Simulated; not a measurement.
# V_N (site 1) (+3) in a 126-atom cell of Si3N4 (P6_3/m)

One charge state (+3) of a vacancy in Si3N4 (P6_3/m), run in a cell of 126 host atoms with 1 N taken out.

Calculated with an electronic-structure code; plane-wave PAW DFT, PBEsol; relaxation and single points of a defect supercell at fixed charge in a uniform background.

**1. Set-up**

The cell holds 125 atoms: 54 Si and 71 N. Its edges and angles: a = 13.206 Å, b = 13.206 Å, c = 8.731 Å, α = 90.0°, β = 90.0°, γ = 120.0°. It derives from Si3N4 (space group P6_3/m). Nearest the centre at fractional (0.576, 0.453, 0.583): Si100 at 1.74 Å, Si59 at 1.74 Å, Si56 at 1.74 Å, N62 at 2.78 Å, N122 at 2.82 Å, N81 at 2.82 Å, N115 at 2.82 Å, N74 at 2.82 Å. The cell carries charge +3.

Screening for the image-charge correction: ε∞ = (4.29, 4.29, 4.37), ε0 = (8.29, 8.29, 8.25), from a response run on this crystal (DFPT, PBEsol) at that run's own cell.

The cell's shortest repeat is 8.7 Å.

The run is spin-polarised, with the moment locked to 2 μB.

**2. Relaxation, PBEsol**

Random displacements of about 0.05 Å break the site symmetry at the start, so that the relaxation can reach a distorted minimum if there is one. Forces are taken at one point at (¼, ¼, ¼). The cell holds 3 electrons fewer than the neutral one, with a uniform background that keeps it neutral on the whole. The moment is locked at 2 μB to get this spin state; other moments, where tried, are runs of their own.

Contents of qp3_M2.relax/input.yaml:

```yaml
crystal:
  lattice:
    - [11.43668588, 6.60297367, 0.0]
    - [-11.43668588, 6.60297367, 0.0]
    - [0.0, 0.0, 8.73076733]
  atoms:
    - { symbol: Si, position: [0.01950046, 0.80655545, 0.25] }
    - { symbol: Si, position: [0.3528338, 0.47322211, 0.25] }
    - { symbol: Si, position: [0.68616713, 0.13988878, 0.25] }
    - { symbol: Si, position: [0.21294502, 0.01950046, 0.08333333] }
    - { symbol: Si, position: [0.54627835, 0.68616713, 0.08333333] }
    - { symbol: Si, position: [0.87961168, 0.3528338, 0.08333333] }
    - { symbol: Si, position: [0.13988878, 0.45372165, 0.08333333] }
    - { symbol: Si, position: [0.47322211, 0.12038832, 0.08333333] }
    - { symbol: Si, position: [0.80655545, 0.78705498, 0.08333333] }
    - { symbol: Si, position: [0.19344455, 0.21294502, 0.25] }
    - { symbol: Si, position: [0.52677789, 0.87961168, 0.25] }
    - { symbol: Si, position: [0.86011122, 0.54627835, 0.25] }
    - { symbol: Si, position: [0.12038832, 0.6471662, 0.25] }
    - { symbol: Si, position: [0.45372165, 0.31383287, 0.25] }
    - { symbol: Si, position: [0.78705498, 0.98049954, 0.25] }
    - { symbol: Si, position: [0.31383287, 0.86011122, 0.08333333] }
    - { symbol: Si, position: [0.6471662, 0.52677789, 0.08333333] }
    - { symbol: Si, position: [0.98049954, 0.19344455, 0.08333333] }
    - { symbol: "N", position: [0.0, 0.66666667, 0.25] }
    - { symbol: "N", position: [0.33333333, 0.33333333, 0.25] }
    - { symbol: "N", position: [0.66666667, 0.0, 0.25] }
    - { symbol: "N", position: [0.0, 0.33333333, 0.08333333] }
    - { symbol: "N", position: [0.33333333, 0.0, 0.08333333] }
    - { symbol: "N", position: [0.66666667, 0.66666667, 0.08333333] }
    - { symbol: "N", position: [0.21345843, 0.45653274, 0.25] }
    - { symbol: "N", position: [0.54679176, 0.12319941, 0.25] }
    - { symbol: "N", position: [0.8801251, 0.78986608, 0.25] }
    - { symbol: "N", position: [0.09025902, 0.8801251, 0.08333333] }
    - { symbol: "N", position: [0.42359235, 0.54679176, 0.08333333] }
    - { symbol: "N", position: [0.75692569, 0.21345843, 0.08333333] }
    - { symbol: "N", position: [0.12319941, 0.57640765, 0.08333333] }
    - { symbol: "N", position: [0.45653274, 0.24307431, 0.08333333] }
    - { symbol: "N", position: [0.78986608, 0.90974098, 0.08333333] }
    - { symbol: "N", position: [0.21013392, 0.09025902, 0.25] }
    - { symbol: "N", position: [0.54346726, 0.75692569, 0.25] }
    - { symbol: "N", position: [0.87680059, 0.42359235, 0.25] }
    - { symbol: "N", position: [0.1198749, 0.21013392, 0.08333333] }
    - { symbol: "N", position: [0.45320824, 0.87680059, 0.08333333] }
    - { symbol: "N", position: [0.78654157, 0.54346726, 0.08333333] }
    - { symbol: "N", position: [0.24307431, 0.78654157, 0.25] }
    - { symbol: "N", position: [0.57640765, 0.45320824, 0.25] }
    - { symbol: "N", position: [0.90974098, 0.1198749, 0.25] }
    - { symbol: Si, position: [0.01950046, 0.80655545, 0.58333333] }
    - { symbol: Si, position: [0.3528338, 0.47322211, 0.58333333] }
    - { symbol: Si, position: [0.68616713, 0.13988878, 0.58333333] }
    - { symbol: Si, position: [0.21294502, 0.01950046, 0.41666667] }
    - { symbol: Si, position: [0.54627835, 0.68616713, 0.41666667] }
    - { symbol: Si, position: [0.87961168, 0.3528338, 0.41666667] }
    - { symbol: Si, position: [0.13988878, 0.45372165, 0.41666667] }
    - { symbol: Si, position: [0.47322211, 0.12038832, 0.41666667] }
    - { symbol: Si, position: [0.80655545, 0.78705498, 0.41666667] }
    - { symbol: Si, position: [0.19344455, 0.21294502, 0.58333333] }
    - { symbol: Si, position: [0.52677789, 0.87961168, 0.58333333] }
    - { symbol: Si, position: [0.86011122, 0.54627835, 0.58333333] }
    - { symbol: Si, position: [0.12038832, 0.6471662, 0.58333333] }
    - { symbol: Si, position: [0.45372165, 0.31383287, 0.58333333] }
    - { symbol: Si, position: [0.78705498, 0.98049954, 0.58333333] }
    - { symbol: Si, position: [0.31383287, 0.86011122, 0.41666667] }
    - { symbol: Si, position: [0.6471662, 0.52677789, 0.41666667] }
    - { symbol: Si, position: [0.98049954, 0.19344455, 0.41666667] }
    - { symbol: "N", position: [0.0, 0.66666667, 0.58333333] }
    - { symbol: "N", position: [0.33333333, 0.33333333, 0.58333333] }
    - { symbol: "N", position: [0.66666667, 0.0, 0.58333333] }
    - { symbol: "N", position: [0.0, 0.33333333, 0.41666667] }
    - { symbol: "N", position: [0.33333333, 0.0, 0.41666667] }
    - { symbol: "N", position: [0.66666667, 0.66666667, 0.41666667] }
    - { symbol: "N", position: [0.21345843, 0.45653274, 0.58333333] }
    - { symbol: "N", position: [0.54679176, 0.12319941, 0.58333333] }
    - { symbol: "N", position: [0.8801251, 0.78986608, 0.58333333] }
    - { symbol: "N", position: [0.09025902, 0.8801251, 0.41666667] }
    - { symbol: "N", position: [0.42359235, 0.54679176, 0.41666667] }
    - { symbol: "N", position: [0.75692569, 0.21345843, 0.41666667] }
    - { symbol: "N", position: [0.12319941, 0.57640765, 0.41666667] }
    - { symbol: "N", position: [0.45653274, 0.24307431, 0.41666667] }
    - { symbol: "N", position: [0.78986608, 0.90974098, 0.41666667] }
    - { symbol: "N", position: [0.21013392, 0.09025902, 0.58333333] }
    - { symbol: "N", position: [0.54346726, 0.75692569, 0.58333333] }
    - { symbol: "N", position: [0.87680059, 0.42359235, 0.58333333] }
    - { symbol: "N", position: [0.1198749, 0.21013392, 0.41666667] }
    - { symbol: "N", position: [0.45320824, 0.87680059, 0.41666667] }
    - { symbol: "N", position: [0.78654157, 0.54346726, 0.41666667] }
    - { symbol: "N", position: [0.24307431, 0.78654157, 0.58333333] }
    - { symbol: "N", position: [0.90974098, 0.1198749, 0.58333333] }
    - { symbol: Si, position: [0.01950046, 0.80655545, 0.91666667] }
    - { symbol: Si, position: [0.3528338, 0.47322211, 0.91666667] }
    - { symbol: Si, position: [0.68616713, 0.13988878, 0.91666667] }
    - { symbol: Si, position: [0.21294502, 0.01950046, 0.75] }
    - { symbol: Si, position: [0.54627835, 0.68616713, 0.75] }
    - { symbol: Si, position: [0.87961168, 0.3528338, 0.75] }
    - { symbol: Si, position: [0.13988878, 0.45372165, 0.75] }
    - { symbol: Si, position: [0.47322211, 0.12038832, 0.75] }
    - { symbol: Si, position: [0.80655545, 0.78705498, 0.75] }
    - { symbol: Si, position: [0.19344455, 0.21294502, 0.91666667] }
    - { symbol: Si, position: [0.52677789, 0.87961168, 0.91666667] }
    - { symbol: Si, position: [0.86011122, 0.54627835, 0.91666667] }
    - { symbol: Si, position: [0.12038832, 0.6471662, 0.91666667] }
    - { symbol: Si, position: [0.45372165, 0.31383287, 0.91666667] }
    - { symbol: Si, position: [0.78705498, 0.98049954, 0.91666667] }
    - { symbol: Si, position: [0.31383287, 0.86011122, 0.75] }
    - { symbol: Si, position: [0.6471662, 0.52677789, 0.75] }
    - { symbol: Si, position: [0.98049954, 0.19344455, 0.75] }
    - { symbol: "N", position: [0.0, 0.66666667, 0.91666667] }
    - { symbol: "N", position: [0.33333333, 0.33333333, 0.91666667] }
    - { symbol: "N", position: [0.66666667, 0.0, 0.91666667] }
    - { symbol: "N", position: [0.0, 0.33333333, 0.75] }
    - { symbol: "N", position: [0.33333333, 0.0, 0.75] }
    - { symbol: "N", position: [0.66666667, 0.66666667, 0.75] }
    - { symbol: "N", position: [0.21345843, 0.45653274, 0.91666667] }
    - { symbol: "N", position: [0.54679176, 0.12319941, 0.91666667] }
    - { symbol: "N", position: [0.8801251, 0.78986608, 0.91666667] }
    - { symbol: "N", position: [0.09025902, 0.8801251, 0.75] }
    - { symbol: "N", position: [0.42359235, 0.54679176, 0.75] }
    - { symbol: "N", position: [0.75692569, 0.21345843, 0.75] }
    - { symbol: "N", position: [0.12319941, 0.57640765, 0.75] }
    - { symbol: "N", position: [0.45653274, 0.24307431, 0.75] }
    - { symbol: "N", position: [0.78986608, 0.90974098, 0.75] }
    - { symbol: "N", position: [0.21013392, 0.09025902, 0.91666667] }
    - { symbol: "N", position: [0.54346726, 0.75692569, 0.91666667] }
    - { symbol: "N", position: [0.87680059, 0.42359235, 0.91666667] }
    - { symbol: "N", position: [0.1198749, 0.21013392, 0.75] }
    - { symbol: "N", position: [0.45320824, 0.87680059, 0.75] }
    - { symbol: "N", position: [0.78654157, 0.54346726, 0.75] }
    - { symbol: "N", position: [0.24307431, 0.78654157, 0.91666667] }
    - { symbol: "N", position: [0.57640765, 0.45320824, 0.91666667] }
    - { symbol: "N", position: [0.90974098, 0.1198749, 0.91666667] }
  host:
    repeats: [1, 1, 3]
    atoms:
      - { symbol: Si, position: [0.01950046, 0.80655545, 0.75] }
      - { symbol: Si, position: [0.3528338, 0.47322211, 0.75] }
      # ... 40 more atoms of the perfect host
total_charge: 3
basis:
  ecutwfc: 420
  xc_grid: 2
hamiltonian:
  xc: pbesol
  pseudopotentials: { kind: paw, paw: { folder: soft_1 }, xc_functional: pbe }
kpoints:
  mp_grid: { grid: [1, 1, 1], shift: [0.25, 0.25, 0.25] }
magnetization:
  spin_polarized: true
  initial_magnetization: 2
  spin_locking: { lock_magnetization: hard }
scf:
  occupations: { method: fixed }
  max_iter: 80
output:
  forces: true
  charged_corrections:
    epsilon: [4.29, 4.29, 4.37]
    static_epsilon: [8.29, 8.29, 8.25]
    defect_position: [0.576408, 0.453208, 0.583333]
relax:
  f_tol: 0.02
  max_steps: 80
  random_displacement: { amplitude: 0.05, seed: 1799 }
checkpoint:
  write: "../qp3_M2.relax.run"
  compress: false
  write_wavefunctions: true
  write_every: 100000
```

On the command line:

```bash
$ dft run input.yaml --threads 8 --pin off --max-ram 22609MiB --backend cpu --events-out ev --progress --plain --runs-dir out
```

Numbers of over 12 decimals in the logs are rounded to 6 here.

What it wrote:

```text
[... repeated set-up lines and file paths are left out, and long positions are rounded to six places ...]
Engine: dft, aarch64-unknown-linux-gnu
Pseudopotentials: kind: paw
Pseudopotential: Si, paw, valence charge 4, recommended cutoff 420 eV (normal), soft_1/Si.paw
Pseudopotential: N, paw, valence charge 5, recommended cutoff 420 eV (normal), soft_1/N.paw
Functional definition: PBEsol
  exchange = pbesol_x
  correlation = pbesol_c
Crystal: 125 atoms, lattice volume = 1318.628 Å³
Basis set: ecut = 420 eV, 25805 PW (Γ), exchange–correlation on 180×180×120 points (8 copies of the dense FFT grid, shifted against one another)
Bands: 410, of which v1, the nominal top of the filled ones, is band 284 counted from 1 (283 counted from 0)
Symmetry: 1 space group operations
k-points: 1
Non-local potential: Si, projectors of the file, l = 0: 2, l = 1: 2, l = 2: 1
Non-local potential: N, projectors of the file, l = 0: 2, l = 1: 2, l = 2: 1
PAW form: soft (Blöchl's): semilocal exchange-correlation on the pseudo side does not see the compensation charge
PAW frozen core: Si, regenerated for the run's functional, and the local potential with it (the file was generated under x = pbe(κ = 0.804, μ = 0.219515), c = pbe(β = 0.066725))
PAW frozen core: N, regenerated for the run's functional, and the local potential with it (the file was generated under x = pbe(κ = 0.804, μ = 0.219515), c = pbe(β = 0.066725))
PAW one-centre angular grid: Si, 110 points (default); XC on 64 Gauss nodes
PAW one-centre angular grid: N, 110 points (default); XC on 64 Gauss nodes
Initial density: superposition of atomic densities (chi_scale 0.1, normalization cell, long waves kept (reshape's long-wave potential 0.20 eV rms))
Starting moments: Σ|m| = 2 μB on 125 of 125 sites
Initial wavefunctions: pseudopotential atomic-orbital guess
Functional: x = pbesol(κ = 0.804, μ = 0.123457), c = pbesol(β = 0.046)
SCF iter   1: F=—  HF=-60702.248486 eV  |F-HF|=—  |Δ(HF+E_count)|=         —  Δρ=7.62e-2 (↑7.62e-2 ↓7.59e-2)  dr2=3.28e2  dr2_m=1.45e-1  M=2.000 μB ∫|m|=2.017 μB  β_m=0.30  ethr=3.10e-3  ⟨swp⟩=6.0  Hψ=3257  notcnv=0  defer=246
preconditioner: auto → Resta (q_TF=auto, 2.371 Å⁻¹)  ε∞=3.6  [insulator: Δε(μ)=0.089 eV  Ē_g=15.261 eV  n_scr=282 (ndim 8)  ℏωp=24.4 eV  f_vac=0.010  ε∞_Penn≈3.6]
spin=Collinear: Resta preconditioning applied to the charge; magnetization (m = ρ↑ − ρ↓) channel mixes plain (no charge-response kernel on spin).
SCF iter   2: F=—  HF=-60623.943372 eV  |F-HF|=—  |Δ(HF+E_count)|=    7.83e1  Δρ=3.87e-2 (↑3.87e-2 ↓3.77e-2)  dr2=7.91e1  dr2_m=8.84e-2  M=2.000 μB ∫|m|=2.171 μB  β_m=0.43  ethr=3.10e-3  ⟨swp⟩=3.5  Hψ=1416  notcnv=0  defer=248
SCF iter   3: F=—  HF=-60602.161806 eV  |F-HF|=—  |Δ(HF+E_count)|=    2.18e1  Δρ=1.55e-2 (↑1.46e-2 ↓1.55e-2)  dr2=7.13e0  dr2_m=4.91e-2  M=2.000 μB ∫|m|=2.139 μB  β_m=0.59  ethr=3.10e-3  ⟨swp⟩=3.0  Hψ=1156  notcnv=0  defer=248
SCF iter   4: F=—  HF=-60601.492134 eV  |F-HF|=—  |Δ(HF+E_count)|=   6.70e-1  Δρ=1.11e-2 (↑6.08e-3 ↓1.11e-2)  dr2=5.24e0  dr2_m=1.84e-1  M=2.000 μB ∫|m|=2.216 μB  β_m=0.58  ethr=1.26e-3  ⟨swp⟩=2.5  Hψ=1269  notcnv=0  defer=248
SCF iter   5: F=—  HF=-60601.098294 eV  |F-HF|=—  |Δ(HF+E_count)|=   3.94e-1  Δρ=6.19e-3 (↑1.94e-3 ↓6.19e-3)  dr2=1.69e0  dr2_m=8.23e-2  M=2.000 μB ∫|m|=2.183 μB  β_m=0.49  ethr=9.22e-4  ⟨swp⟩=2.0  Hψ=763  notcnv=0  defer=246
SCF iter   6: F=—  HF=-60600.981385 eV  |F-HF|=—  |Δ(HF+E_count)|=   1.17e-1  Δρ=2.35e-3 (↑1.06e-3 ↓2.35e-3)  dr2=2.72e-1  dr2_m=1.06e-2  M=2.000 μB ∫|m|=2.155 μB  β_m=0.46  ethr=2.98e-4  ⟨swp⟩=2.0  Hψ=924  notcnv=0  defer=247
SCF iter   7: F=—  HF=-60600.974100 eV  |F-HF|=—  |Δ(HF+E_count)|=   7.28e-3  Δρ=9.46e-4 (↑7.42e-4 ↓9.46e-4)  dr2=4.44e-2  dr2_m=1.50e-3  M=2.000 μB ∫|m|=2.149 μB  β_m=0.55  ethr=4.78e-5  ⟨swp⟩=2.5  Hψ=972  notcnv=0  defer=248
[...]
Magnetization: 2.0000 μB (285.0000 up, 283.0000 down)
Absolute magnetization: 2.1595 μB (∫|ρ↑−ρ↓|, with the PAW one-centre terms)
Spin contamination: 0.0010 ħ² per cell (⟨S²⟩ above its minimum at these occupations)
Per-site moments (μB) at R_I (Å): [(-0.000238777, 0.716717), (-0.000172677, 0.715692), (-0.000385524, 0.715948), [... 122 left out ...]
Free energy (F): -60605.951008 eV
Harris-Foulkes:  -60605.951008 eV  (|F-HF|=9.46e-10)
Internal energy: -60605.951008 eV  (E = F + TS)
E sigma→0 (E₀):  -60605.951008 eV
Fermi energy:    7.729322 (↑ 7.729322, ↓ 7.724332) eV
--- Per-component energies (eV) ---
  E_band       = 419.376854
  E_kinetic    = 11750.744083
  E_local      = -18255.012202  (includes V_loc(G=0)·N_el)
  E_nonlocal   = 3629.186395
  E_hartree    = 6436.382961
  E_xc         = -7276.553197
  E_vxc        = -8006.691136  (∫ρ·V_xc dr)
  E_paw        = -35666.049244  (= ΣΔE_a)
  E_vpaw       = -1571.679672  (= ΣTr[D̂ρ^β])
  E_aug_tail   = 0.063405  (compensation charges beyond the density's cutoff)
  E_ewald      = -21228.412502
  E_core_change = 3.699294  (= ΣΔE_core)
  E_smearing   = -0.000000  (= −TS)
  E_closure    = -0.000000  (closes the sum)
  E_deformation_potential = 48.584829  (in the stress; not in F)
  Σ components = -60605.951008   (vs F -60605.951008, Δ=0.00e0)
--- Forces (eV/Å), atoms counted from 1 ---
  atom   1  Si    -0.00159471    -0.00091980     0.00264700
  atom   2  Si    -0.00080335     0.00001407     0.00061412
  [... 53 atoms left out ...]
  atom  56  Si     0.00233973    -0.01867107    -0.00007257
  [... 2 atoms left out ...]
  atom  59  Si     0.00284867    -0.00975429     0.00507386
  [... 2 atoms left out ...]
  atom  62  N      0.00195476     0.01433248    -0.00139169
  [... 3 atoms left out ...]
  atom  66  N     -0.00581369     0.00481065    -0.00232632
  [... 7 atoms left out ...]
  atom  74  N     -0.00893552     0.00541755     0.00102947
  [... 6 atoms left out ...]
  atom  81  N      0.00120511     0.00324883    -0.00669848
  [... 18 atoms left out ...]
  atom 100  Si     0.00572940    -0.00984458    -0.00655796
  [... 6 atoms left out ...]
  atom 107  N     -0.00867727     0.00399561     0.00248806
  [... 7 atoms left out ...]
  atom 115  N     -0.00703888     0.00493537     0.00175313
  [... 6 atoms left out ...]
  atom 122  N     -0.00017373     0.00417300     0.00672316
  [... 3 atoms left out ...]
  max |Σ_I F_I| component: 3.54e-6 eV/Å
--- Charged-cell corrections in eV (Makov–Payne, q = +3.000 e, ε = [8.290, 8.290, 8.250]) ---
  F (periodic)     = -60605.951008  (uncorrected; the corrections below are reported, never added to it)
  E_corr1          = +1.964605  (monopole, q²α_M/2ε̄L, of the cell on which ε is isotropic)
  F Makov-Payne    = -60603.986402  (F + E_corr1; no measured alignment; for a localised charge, not one spread in a band: unchecked)
  no potential alignment in this run, which stands beside a crystal: run the host's input off dft write-host-input, and read the two finished runs by dft place-levels (neither reads a slab, a wire or a sheet, whose cell leaves a vacuum)
--- Band table (eV) ---
  k-point 0 ↑: bands = ["-9.8915", "-9.7206", "-9.7141", "-9.2639", [... 402 left out ...] "17.0476", "17.0770", "17.1022", "17.1179"]
  k-point 0 ↓: bands = ["-9.8666", "-9.6968", "-9.6884", "-9.2386", [... 402 left out ...] "17.0593", "17.0887", "17.1130", "17.1306"]
--- Relaxed structure (6 steps of the walk, 6 accepted, 0 SCFs on fresh bases) ---
  F+E_penalty+E_count = -60605.95100759 eV   max|allowed force component| = 1.867e-2 eV/Å
  atoms:
    - { symbol: Si, position: [0.018563, 0.806593, 0.250454] }
    - { symbol: Si, position: [0.352880, 0.473383, 0.250081] }
    [... 53 atoms left out ...]
    - { symbol: Si, position: [0.450437, 0.310546, 0.583486] }
    [... 2 atoms left out ...]
    - { symbol: Si, position: [0.646379, 0.527209, 0.418043] }
    [... 2 atoms left out ...]
    - { symbol: N, position: [0.335992, 0.336482, 0.583448] }
[...]
- { symbol: N, position: [0.665177, 0.665879, 0.419439] }
[...]
- { symbol: N, position: [0.461447, 0.246747, 0.417980] }
[...]
- { symbol: N, position: [0.783449, 0.539994, 0.419240] }
    [... 18 atoms left out ...]
    - { symbol: Si, position: [0.646383, 0.527198, 0.749093] }
    [... 6 atoms left out ...]
    - { symbol: N, position: [0.665259, 0.665944, 0.747708] }
    [... 7 atoms left out ...]
    - { symbol: N, position: [0.461333, 0.246744, 0.749088] }
    [... 6 atoms left out ...]
    - { symbol: N, position: [0.783419, 0.539912, 0.747860] }
    [... 3 atoms left out ...]
[key lines of the parts left out:]
SCF converged after 11 iterations
```

It took 4.8 min on 8 threads of Arm Neoverse V2, shared host; peak memory 5.5 GiB; 36 min of CPU time.

The steps of the relaxation:

```csv
step,energy less that of the first step (eV),largest force component (eV/Å)
1,0.0000,3.4496
2,-3.1409,1.9032
3,-4.9386,0.1673
4,-4.9507,0.0879
5,-4.9523,0.0327
6,-4.9528,0.0187
```

The atoms that moved most (Å, from the sites as typed, ahead of the random displacement, the mean shift of all atoms taken out):

```csv
atom,dx,dy,dz,length
N74,0.018,0.055,0.010,0.059
N115,0.017,0.055,-0.010,0.058
N122,0.009,-0.045,-0.021,0.051
N81,0.008,-0.045,0.021,0.050
Si56,0.004,-0.045,-0.001,0.045
N62,-0.002,0.037,-0.001,0.037
Si44,-0.028,0.011,-0.001,0.030
N66,-0.004,-0.016,0.022,0.028
```

The largest force component ends at 0.0187 eV/Å, within the tolerance of 0.02 eV/Å. The energy fell by 4.95 eV, counted from the randomly displaced start.

The atoms nearest to the centre after the run:

```csv
atom,distance (Å)
Si59,1.729
Si100,1.732
Si56,1.784
N62,2.750
N74,2.772
N115,2.774
N81,2.776
N122,2.778
N66,2.831
N107,2.834
```

(Part 1 of 2 ends here.)

[Logs are printed without paths, hosts, clocks, repeated set-up lines and the standing remarks that a program may print on its own settings, such as how far it seeks lower states.]

[Hosts, paths, dates, database ids (printed as entryN), source tags and the programs' standing remarks are cut or masked in the printed files.]

[A defect's name tells the site on which it was built; relaxed atoms can leave that site.]

[For some hosts the program warned that the k-mesh of the response run may be too coarse for force constants and the static dielectric constant; such warnings are not shown here.]
